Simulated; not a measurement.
# Angle-resolved view of monolayer H-MoSe2, part 3 of 4

How far below the vacuum do the levels of monolayer H-MoSe2 lie, and where along the normal do they sit?

From the literature, measured:
- Band energy, valence band apex at Gamma against Fermi level: -2.3 eV (ARPES, He I; about one layer on sapphire(001), Se cap removed; 300 K; relative to the Fermi level, so depends on doping, substrate and possible charging). “Large-area epitaxial growth of MoSe2 via an incandescent molybdenum source”, 2015, arxiv:1509.02694.
- Band energy, STS feature V3 (band 2 along Gamma-K), depth below VBM: 1.1 eV (STS dI/dV peak; MBE ~0.8 ML film on epitaxial bilayer graphene; 5 K; Broadened STS peak covering two flat regions of band 2 (ARPES 1.08 and 1.20 eV)). “Observation of giant bandgap renormalization and excitonic effects in a monolayer transition metal dichalcogenide semiconductor”, 2014, arxiv:1404.2331.
- Work function, local work function difference between wire and hole regions (not absolute): 0.16 eV (field emission resonance spectroscopy with STM; MBE-grown islands on hBN nanomesh on Ru(0001); 77 K; Work function difference approximated from first field emission resonance peak; modulation imposed by underlying hBN/Ru moiré, not an absolute work function). “Band gap renormalization and work function tuning in MoSe2/hBN/Ru(0001) heterostructures”, 2016, arxiv:1609.01777.

DFT, PBEsol, plane-wave PAW, default files, scalar-relativistic.

So far, gap on the k-mesh (eV): step 2 (relaxing the atoms) 1.50.

### Step 3. Bands by layer (continued)

How the area divides among the shells (%):

| shell | 21.2 eV | 150 eV | 1486.7 eV | 5414.7 eV | 5950 eV |
| --- | --- | --- | --- | --- | --- |
| Se 4s | 0.0 | 39.2 | 31.5 | 59.5 | 61.7 |
| Se 4p | 59.4 | 32.2 | 40.8 | 31.2 | 29.7 |
| Mo 5s | 0.0 | 1.1 | 0.9 | 1.9 | 2.0 |
| Mo 4d | 40.5 | 27.3 | 26.7 | 7.3 | 6.5 |

Cross sections used, in Mb an electron:

| shell | 21.2 eV | 150 eV | 1486.7 eV | 5414.7 eV | 5950 eV |
| --- | --- | --- | --- | --- | --- |
| Se 4s | - | 0.040 | 0.0011 | 8.1e-5 | 6.6e-5 |
| Se 4p | 2.0 | 0.021 | 6.9e-4 | 2.4e-5 | 1.9e-5 |
| Mo 5s | 0.022 | 0.0084 | 2.2e-4 | 1.8e-5 | 1.5e-5 |
| Mo 4d | 5.0 | 0.047 | 8.4e-4 | 1.1e-5 | 8.0e-6 |

Regions along c: top from 10.4 to 14.8 Å, middle from 8.5 to 9.7 Å.

States with weight above 0.08 nearest the zero at K of the zone, within the window kept, -5.8 to 4.3 eV (levels that the program groups as degenerate share a row):

| E (eV) | weight, total | weight, top | weight, middle |
| --- | --- | --- | --- |
| -5.14 | 1.00 | 0.24 | 0.18 |
| -4.59 | 1.00 | 0.32 | 0.07 |
| -4.05 | 1.00 | 0.28 | 0.18 |
| -3.42 | 1.00 | 0.23 | 0.38 |
| -2.96 | 1.00 | 0.39 | 0.04 |
| -2.10 | 1.00 | 0.26 | 0.23 |
| 0.00 | 1.00 | 0.09 | 0.71 |
| 1.50 | 1.00 | 0.04 | 0.62 |
| 2.65 | 1.00 | 0.23 | 0.38 |
| 3.19 | 1.00 | 0.10 | 0.65 |

States with weight above 0.08 nearest the zero at Γ of the zone, within the window kept, -5.8 to 4.3 eV (levels that the program groups as degenerate share a row):

| E (eV) | weight, total | weight, top | weight, middle |
| --- | --- | --- | --- |
| -5.50 | 1.00 | 0.21 | 0.41 |
| -2.20 | 2.00 | 0.19 | 1.20 |
| -1.82 | 1.00 | 0.32 | 0.08 |
| -1.17 | 2.00 | 0.29 | 0.71 |
| -0.24 | 1.00 | 0.17 | 0.33 |
| 2.94 | 2.00 | 0.55 | 0.46 |
| 3.22 | 2.00 | 0.62 | 0.56 |

States with weight above 0.08 nearest the zero at M of the zone, within the window kept, -5.8 to 4.3 eV (levels that the program groups as degenerate share a row):

| E (eV) | weight, total | weight, top | weight, middle |
| --- | --- | --- | --- |
| -4.82 | 1.00 | 0.34 | 0.09 |
| -3.88 | 1.00 | 0.21 | 0.41 |
| -2.82 | 1.00 | 0.19 | 0.27 |
| -1.86 | 1.00 | 0.29 | 0.17 |
| -0.71 | 1.00 | 0.14 | 0.44 |
| -0.65 | 1.00 | 0.32 | 0.13 |
| 1.95 | 1.00 | 0.04 | 0.82 |
| 2.38 | 1.00 | 0.08 | 0.63 |
| 3.62 | 1.00 | 0.19 | 0.32 |
| 4.17 | 1.00 | 0.25 | 0.34 |

The largest force component on a free atom is 0.057 eV/Å, a little over the usual target of 0.03 eV/Å.

### Step 4. Field of 0.05 V/Å

A field of 0.05 V/Å is put across the sheet, as a gate would, with the atoms held; the dipole correction keeps the images out.

The input, input.yaml:

```yaml
crystal:
  lattice:
    - [3.2920018926, -3.0e-10, 0.0]
    - [-1.6460009461, 2.8509572685, 0.0]
    - [0.0, 0.0, 18.2255359994]
  atoms:
    - { symbol: Se, position: [0.0, 0.0, 0.5905236135] }
    - { symbol: Mo, position: [0.3333333333, 0.6666666667, 0.4999386044] }
    - { symbol: Se, position: [0.0, 0.0, 0.4093604481] }
kpoints:
  mp_grid: { grid: [12, 12, 1] }
  band_path:
    path:
      - [0.3333333333333, 0.3333333333333, 0.0]
      - [0.0, 0.0, 0.0]
      - [0.5, 0.0, 0.0]
      - [0.3333333333333, 0.3333333333333, 0.0]
    npoints: 16
scf:
  occupations: { method: fermi_dirac, width: 0.02 }
  n_extra_bands: 8
hamiltonian:
  xc: pbesol
  pseudopotentials: { kind: paw }
output:
  forces: true
  write_potential: true
  volumetric_format: []
  fatbands: true
efield:
  axis: 3
  dipole_correction: true
  amplitude: 0.05
```

Launch:

```bash
$ dft run input.yaml --threads 4 --pin off --max-ram 11264MiB --backend cpu --events-out ev --progress --plain --runs-dir out
```

Numbers of over 12 decimals in the logs are rounded to 6 here.

Output:

```text
[...]
Crystal: 3 atoms, lattice volume = 171.053 Å³
Basis set: ecut = 420 eV, 3397 PW (Γ), exchange–correlation on 48×48×250 points (8 copies of the dense FFT grid, shifted against one another)
Bands: 31, of which v1, the nominal top of the filled ones, is band 23 counted from 1 (22 counted from 0)
Symmetry: 6 space group operations
[...]
k-points: 19 of 144 (time reversal used)
[...]
SCF iter   1: F=—  HF=-15749.062734 eV  |F-HF|=—  |Δ(HF+E_count)|=         —  Δρ=4.23e-2  dr2=4.37e0  ethr=3.10e-3  p=0.015 e·Å  D=1.58e-2 V/Å  ΔV_dip=-0.29 eV  dr2_dipole=5.69e-6  V_vac-E_F(+/−)=5.36/4.86 eV  ⟨swp⟩=9.4  Hψ=3014  notcnv=0
efield: sawtooth ramp at fractional position 0.9499 (placed from the atoms, in the widest stretch of the axis that holds none; the zero of the levels goes with the place), width 0.1000; the density the first Hamiltonian is built on has a dipole p = 0.015 e·Å; the dipole correction subtracts the counter field D = 1.58e-2 V/Å, which shifts the + side's vacuum level by -0.29 eV against the − side's; the planar-averaged density in the ramp window peaks in size at 2.1e-5 e/Å³
[...]
SCF iter   2: F=—  HF=-15750.009750 eV  |F-HF|=—  |Δ(HF+E_count)|=   9.47e-1  Δρ=5.75e-2  dr2=1.71e1  ethr=3.10e-3  p=0.013 e·Å  D=1.41e-2 V/Å  ΔV_dip=-0.26 eV  dr2_dipole=7.47e-5  V_vac-E_F(+/−)=7.14/6.61 eV  ⟨swp⟩=3.4  Hψ=1461  notcnv=0  defer=71  recentre
[...]
SCF iter  11: F=-15747.990290 eV  HF=-15747.990290 eV  |F-HF|=7.38e-9  |Δ(HF+E_count)|=   4.20e-8  Δρ=2.87e-6  dr2=1.43e-8  ethr=2.17e-10  p=0.014 e·Å  D=1.52e-2 V/Å  ΔV_dip=-0.28 eV  dr2_dipole=2.59e-10  V_vac-E_F(+/−)=4.88/4.37 eV  ⟨swp⟩=18.3  Hψ=4626  notcnv=0
SCF 1 converged in 11 iterations: F = -15747.990290 eV  dr2 = 1.43e-8
[...]
efield: sawtooth ramp at fractional position 0.9499 (kept from the solve that this one continues, or follows in the run), width 0.1000; the density the first Hamiltonian is built on has a dipole p = 0.014 e·Å; the dipole correction subtracts the counter field D = 1.52e-2 V/Å, which shifts the + side's vacuum level by -0.28 eV against the − side's; the planar-averaged density in the ramp window peaks in size at 2.1e-5 e/Å³
[...]
SCF converged after 11 iterations
Free energy (F): -15747.990290 eV
[...]
Internal energy: -15747.990290 eV  (E = F + TS)
E sigma→0 (E₀):  -15747.990290 eV
Fermi energy:    1.480059 eV
Dipole field:    D = 0.015220 V/Å  (p = 0.014387 e·Å, saw-weighted, corrected)
Work function:   not extracted (applied field tilts the vacuum); planar V_es + V_field profile in the machine report
Levels:          The Fermi level and band energies are counted from a zero that moves with the ramp; work functions are not
[...]
--- Forces (eV/Å), atoms counted from 1 ---
  atom   1  Se    -0.00000000     0.00000000     0.05951733
  atom   2  Mo    -0.00000000     0.00000000    -0.00397309
  atom   3  Se    -0.00000000     0.00000000    -0.05555584
  max |Σ_I F_I| component: 1.16e-5 eV/Å
--- Band table (eV; the first three rows and the last of 19) ---
  k-point 0: bands = [... 19 lower, -1.0944, -0.4433, -0.4433, 0.4865, 3.6714, 3.6714, 3.9511, 3.9511, ... 4 higher]
  k-point 1: bands = [... 19 lower, -1.3693, -0.6024, -0.2632, 0.4557, 3.3902, 3.5145, 3.7997, 3.8230, ... 4 higher]
  k-point 2: bands = [... 19 lower, -1.0942, -0.9801, -0.2573, 0.2877, 2.8804, 3.1171, 3.4440, 4.1628, ... 4 higher]
  k-point 18: bands = [... 19 lower, -2.6941, -2.2327, -1.3656, 0.7298, 2.2303, 3.3768, 3.9223, 5.2569, ... 4 higher]
```

Elapsed: 9 s, on 4 threads of Arm Neoverse V1, shared host; peak memory 0.48 GiB.

Numbers from this step:

| Property | Result |
| --- | --- |
| free energy | -15747.9903 eV |
| symmetry operations | 6 |
| gap on the path | 1.500 eV |
| least direct gap on the path | 1.500 eV |
| valence top on path | 0 eV |
| dipole of the cell along the normal | 0.014 e*A |

The electronic bands at the labelled points (eV, zero at the valence-band maximum; v1 is the highest filled band, c1 the lowest empty one):

| point | v4 | v3 | v2 | v1 | c1 | c2 | c3 | c4 |
| --- | --- | --- | --- | --- | --- | --- | --- | --- |
| K | -3.42 | -2.96 | -2.10 | 0.00 | 1.50 | 2.65 | 3.19 | 4.53 |
| halfway | -2.96 | -1.75 | -0.97 | -0.73 | 1.68 | 2.27 | 2.36 | 4.00 |
| Γ | -1.82 | -1.17 | -1.17 | -0.24 | 2.94 | 2.94 | 3.22 | 3.22 |
| halfway | -2.14 | -1.43 | -1.31 | -0.80 | 1.90 | 2.33 | 2.61 | 3.77 |
| M | -2.82 | -1.86 | -0.71 | -0.65 | 1.95 | 2.38 | 3.62 | 4.17 |
| halfway | -3.01 | -2.31 | -1.87 | -0.26 | 1.88 | 2.67 | 3.15 | 4.10 |
| K | -3.42 | -2.96 | -2.10 | 0.00 | 1.50 | 2.65 | 3.19 | 4.53 |

The electronic bands as a text plot (rows in eV, shown from -5.0 to 3.1 only):

```
    2.9 |  ++             ++++++++++++      ++             ++++
    2.6 |+++++++++++     + +++      ++++++++            ++++  +++
    2.3 |       +++++++++++           +++ ++++ +++++++++
    1.9 |    ++++++   ++++              +++++++++++++++++++++
    1.6 |++++      +++                                       ++++
    1.2 |
    0.9 |
    0.6 |
    0.2 |
   -0.1 |****                ********                     *******
   -0.5 |    ****      ******        ****             ****
   -0.8 |        ************        *   ****  *******
   -1.1 |        *****       ******** ****  *****     **
   -1.5 |     ***          ***      **   *****          *
   -1.8 |  ***     ********   *****  *****    ****************
   -2.2 |**      **      * **********     ***             *   ***
   -2.5 |       *      ** ****     *****     ****          *
   -2.8 |**   **    *******          ****        ********** * ***
   -3.2 |  *********  *  *              **                 ****
   -3.5 |********** *****                ****                  **
   -3.8 | *        ***                    ***********************
   -4.2 |*       **                           *
   -4.5 |*    ***                              ***              *
   -4.9 | ****                                    **************
         K                      Γ                    M          K
```

The two runs compared:

| quantity | this run | base run | difference |
| --- | --- | --- | --- |
| gap on the k-mesh (eV) | 1.5004 | 1.5004 | 4.5e-6 |

The path shows a direct gap of 1.50 eV (valence top at K, conduction bottom at K).

### Step 5. Field of 0.1 V/Å

A field of 0.1 V/Å is put across the sheet, as a gate would, with the atoms held; the dipole correction keeps the images out.

Edit input.yaml of step 4 so:

```diff
@@ -32,2 +32,2 @@
   dipole_correction: true
-  amplitude: 0.05
+  amplitude: 0.1
```

Output:

```text
[...]
Crystal: 3 atoms, lattice volume = 171.053 Å³
Basis set: ecut = 420 eV, 3397 PW (Γ), exchange–correlation on 48×48×250 points (8 copies of the dense FFT grid, shifted against one another)
Bands: 31, of which v1, the nominal top of the filled ones, is band 23 counted from 1 (22 counted from 0)
Symmetry: 6 space group operations
[...]
k-points: 19 of 144 (time reversal used)
[...]
SCF iter   1: F=—  HF=-15749.063812 eV  |F-HF|=—  |Δ(HF+E_count)|=         —  Δρ=4.23e-2  dr2=4.37e0  ethr=3.10e-3  p=0.030 e·Å  D=3.16e-2 V/Å  ΔV_dip=-0.58 eV  dr2_dipole=2.95e-5  V_vac-E_F(+/−)=5.59/4.60 eV  ⟨swp⟩=9.7  Hψ=3029  notcnv=0
[...]
SCF iter  11: F=-15747.991368 eV  HF=-15747.991368 eV  |F-HF|=1.67e-9  |Δ(HF+E_count)|=   4.04e-8  Δρ=2.17e-6  dr2=4.87e-9  ethr=2.17e-10  p=0.029 e·Å  D=3.04e-2 V/Å  ΔV_dip=-0.55 eV  dr2_dipole=5.10e-11  V_vac-E_F(+/−)=5.12/4.10 eV  ⟨swp⟩=18.5  Hψ=4578  notcnv=0
SCF 1 converged in 11 iterations: F = -15747.991368 eV  dr2 = 4.87e-9
[...]
SCF converged after 11 iterations
Free energy (F): -15747.991368 eV
[...]
Internal energy: -15747.991368 eV  (E = F + TS)
E sigma→0 (E₀):  -15747.991368 eV
Fermi energy:    1.479739 eV
Dipole field:    D = 0.030406 V/Å  (p = 0.028743 e·Å, saw-weighted, corrected)
Work function:   not extracted (applied field tilts the vacuum); planar V_es + V_field profile in the machine report
[...]
--- Forces (eV/Å), atoms counted from 1 ---
  atom   1  Se    -0.00000000    -0.00000000     0.06252117
  atom   2  Mo    -0.00000000     0.00000000    -0.00965982
  atom   3  Se    -0.00000000    -0.00000000    -0.05286859
  max |Σ_I F_I| component: 7.25e-6 eV/Å
--- Band table (eV; the first three rows and the last of 19) ---
  k-point 0: bands = [... 19 lower, -1.0948, -0.4436, -0.4436, 0.4863, 3.6710, 3.6710, 3.9508, 3.9508, ... 4 higher]
  k-point 1: bands = [... 19 lower, -1.3696, -0.6027, -0.2636, 0.4555, 3.3894, 3.5144, 3.7983, 3.8237, ... 4 higher]
  k-point 2: bands = [... 19 lower, -1.0946, -0.9803, -0.2578, 0.2875, 2.8796, 3.1170, 3.4436, 4.1625, ... 4 higher]
  k-point 18: bands = [... 19 lower, -2.6945, -2.2329, -1.3659, 0.7295, 2.2299, 3.3765, 3.9219, 5.2566, ... 4 higher]
```

Wall time 11 s (4 threads); peak memory 0.48 GiB; 41 s of CPU time.

Numbers from this step:

| Quantity | Value |
| --- | --- |
| free energy | -15747.9914 eV |
| dipole of the cell along the normal | 0.029 e*A |

Electronic bands along the path, in eV, zero at the valence-band maximum; v1 is the highest filled band, c1 the lowest empty one:

(Unchanged from step 4.)

The electronic bands as a text plot (rows in eV, shown from -5.0 to 3.1 only):

```
    2.9 |  ++             ++++++++++++      ++             ++++
    2.6 |+++++++++++     + +++      ++++++++            ++++  +++
    2.3 |       +++++++++++           +++ ++++ +++++++++
    1.9 |    ++++++   ++++              +++++++++++++++++++++
    1.6 |++++      +++                                       ++++
    1.2 |
    0.9 |
    0.6 |
    0.2 |
   -0.1 |****                ********                     *******
   -0.5 |    ****      ******        ****             ****
   -0.8 |        ************        *   ****  *******
   -1.1 |        *****       ******** ****  *****     **
   -1.5 |     ***          ***      **   *****          *
   -1.8 |  ***     ********   *****   ****    ****************
   -2.2 |**      **      * ***********    ***             *   ***
   -2.5 |       *      ** ****     *****     ****          *
   -2.8 |**   **    *******          ****        ********** * ***
   -3.2 |  *********  *  *              **                 ****
   -3.5 |********   *****                ****                  **
   -3.8 | *      *****                    ***********************
   -4.2 |*       **                           *
   -4.5 |*    ***                              ***              *
   -4.9 | ****                                    **************
         K                      Γ                    M          K
```

The two runs compared:

| quantity | this run | base run | difference |
| --- | --- | --- | --- |
| gap on the k-mesh (eV) | 1.5004 | 1.5004 | 9.0e-6 |

On this path the gap is direct, 1.50 eV, with the valence top at K and the conduction bottom at K.

### Step 6. Field of 0.2 V/Å

A field of 0.2 V/Å is put across the sheet, as a gate would, with the atoms held; the dipole correction keeps the images out.

Edit input.yaml of step 5 so:

```diff
@@ -32,2 +32,2 @@
   dipole_correction: true
-  amplitude: 0.1
+  amplitude: 0.2
```

Output:

```text
[...]
Crystal: 3 atoms, lattice volume = 171.053 Å³
Basis set: ecut = 420 eV, 3397 PW (Γ), exchange–correlation on 48×48×250 points (8 copies of the dense FFT grid, shifted against one another)
Bands: 31, of which v1, the nominal top of the filled ones, is band 23 counted from 1 (22 counted from 0)
Symmetry: 6 space group operations
[...]
k-points: 19 of 144 (time reversal used)
[...]
SCF iter   1: F=—  HF=-15749.068142 eV  |F-HF|=—  |Δ(HF+E_count)|=         —  Δρ=4.23e-2  dr2=4.37e0  ethr=3.10e-3  p=0.060 e·Å  D=6.32e-2 V/Å  ΔV_dip=-1.15 eV  dr2_dipole=1.31e-4  V_vac-E_F(+/−)=6.06/4.07 eV  ⟨swp⟩=9.6  Hψ=3022  notcnv=0
[...]
SCF iter  10: F=-15747.995678 eV  HF=-15747.995678 eV  |F-HF|=4.22e-8  |Δ(HF+E_count)|=   6.35e-8  Δρ=3.93e-6  dr2=4.60e-8  ethr=2.17e-10  p=0.057 e·Å  D=6.08e-2 V/Å  ΔV_dip=-1.11 eV  dr2_dipole=1.34e-10  V_vac-E_F(+/−)=5.60/3.56 eV  ⟨swp⟩=19.3  Hψ=5236  notcnv=0
SCF 1 converged in 10 iterations: F = -15747.995678 eV  dr2 = 4.60e-8
[...]
SCF converged after 10 iterations
Free energy (F): -15747.995678 eV
[...]
Internal energy: -15747.995678 eV  (E = F + TS)
E sigma→0 (E₀):  -15747.995678 eV
Fermi energy:    1.478466 eV
Dipole field:    D = 0.060785 V/Å  (p = 0.057460 e·Å, saw-weighted, corrected)
Work function:   not extracted (applied field tilts the vacuum); planar V_es + V_field profile in the machine report
[...]
--- Forces (eV/Å), atoms counted from 1 ---
  atom   1  Se    -0.00000000     0.00000000     0.06900754
  atom   2  Mo    -0.00000000     0.00000000    -0.02110248
  atom   3  Se     0.00000000     0.00000000    -0.04796298
  max |Σ_I F_I| component: 5.79e-5 eV/Å
--- Band table (eV; the first three rows and the last of 19) ---
  k-point 0: bands = [... 19 lower, -1.0966, -0.4449, -0.4449, 0.4853, 3.6693, 3.6693, 3.9499, 3.9499, ... 4 higher]
  k-point 1: bands = [... 19 lower, -1.3710, -0.6039, -0.2653, 0.4546, 3.3864, 3.5139, 3.7935, 3.8260, ... 4 higher]
  k-point 2: bands = [... 19 lower, -1.0961, -0.9814, -0.2597, 0.2868, 2.8764, 3.1167, 3.4422, 4.1614, ... 4 higher]
  k-point 18: bands = [... 19 lower, -2.6960, -2.2341, -1.3669, 0.7282, 2.2287, 3.3751, 3.9206, 5.2553, ... 4 higher]
```

It took 11 s on 4 threads; peak memory 0.48 GiB.

Numbers from this step:

```yaml
free_energy: -15747.9957 eV
fermi_energy: 1.478 eV
dipole_of_the_cell_along_the_normal: 0.057 e*A
```

The electronic bands at the labelled points (eV, zero at the valence-band maximum; v1 is the highest filled band, c1 the lowest empty one):

| point | v4 | v3 | v2 | v1 | c1 | c2 | c3 | c4 |
| --- | --- | --- | --- | --- | --- | --- | --- | --- |
| K | -3.42 | -2.96 | -2.10 | 0.00 | 1.50 | 2.65 | 3.19 | 4.53 |
| halfway | -2.96 | -1.75 | -0.97 | -0.73 | 1.68 | 2.27 | 2.36 | 3.99 |
| Γ | -1.82 | -1.17 | -1.17 | -0.24 | 2.94 | 2.94 | 3.22 | 3.22 |
| halfway | -2.14 | -1.43 | -1.31 | -0.80 | 1.90 | 2.33 | 2.61 | 3.77 |
| M | -2.82 | -1.86 | -0.71 | -0.65 | 1.95 | 2.38 | 3.62 | 4.17 |
| halfway | -3.01 | -2.31 | -1.87 | -0.26 | 1.88 | 2.67 | 3.15 | 4.10 |
| K | -3.42 | -2.96 | -2.10 | 0.00 | 1.50 | 2.65 | 3.19 | 4.53 |

The electronic bands as a text plot (rows in eV, shown from -5.0 to 3.1 only):

```
    2.9 |  ++             ++++++++++++      ++             ++++
    2.6 |+++++++++++     + +++     +++++++++            ++++  +++
    2.3 |       +++++++++++           +++ ++++ +++++++++
    1.9 |    ++++++   ++++              +++++++++++++++++++++
    1.6 |++++      +++                                       ++++
    1.2 |
    0.9 |
    0.6 |
    0.2 |
   -0.1 |****                *******                       ******
   -0.5 |    ****      ******       *****             *****
   -0.8 |        ************        *   ****  *******
   -1.1 |        *****       ******** ****  *****     **
   -1.5 |     ***          ***      **   *****          *
   -1.8 |  ***     ********   *****   ***     ****************
   -2.1 |**      **      * ***********   ****             *   ***
   -2.5 |       *      ** ****     *****     ****          *
   -2.8 |**   **    *******          ****        ********** *  **
   -3.2 |  *********  *  *              **                 ****
   -3.5 |********   *****                ****                  **
   -3.8 | *      *****                    ***********************
   -4.2 |*       **                           *
   -4.5 |*      *                              ***              *
   -4.9 | ******                                  **************
         K                      Γ                    M          K
```

The two runs compared:

| quantity | this run | base run | difference |
| --- | --- | --- | --- |
| gap on the k-mesh (eV) | 1.5004 | 1.5004 | 1.8e-5 |

On this path the gap is direct, 1.50 eV, with the valence top at K and the conduction bottom at K.

(Part 3 of 4 ends here.)

[Logs are printed without paths, hosts, clocks, repeated set-up lines and the standing remarks that a program may print on its own settings, such as how far it seeks lower states.]

[Hosts, paths, dates, database ids (printed as entryN), source tags and the programs' standing remarks are cut or masked in the printed files.]

[Maps of the electrostatic potential energy from the program leave out the sawtooth potential of an applied field or a dipole correction, so their vacuum need not be flat; work functions include it.]
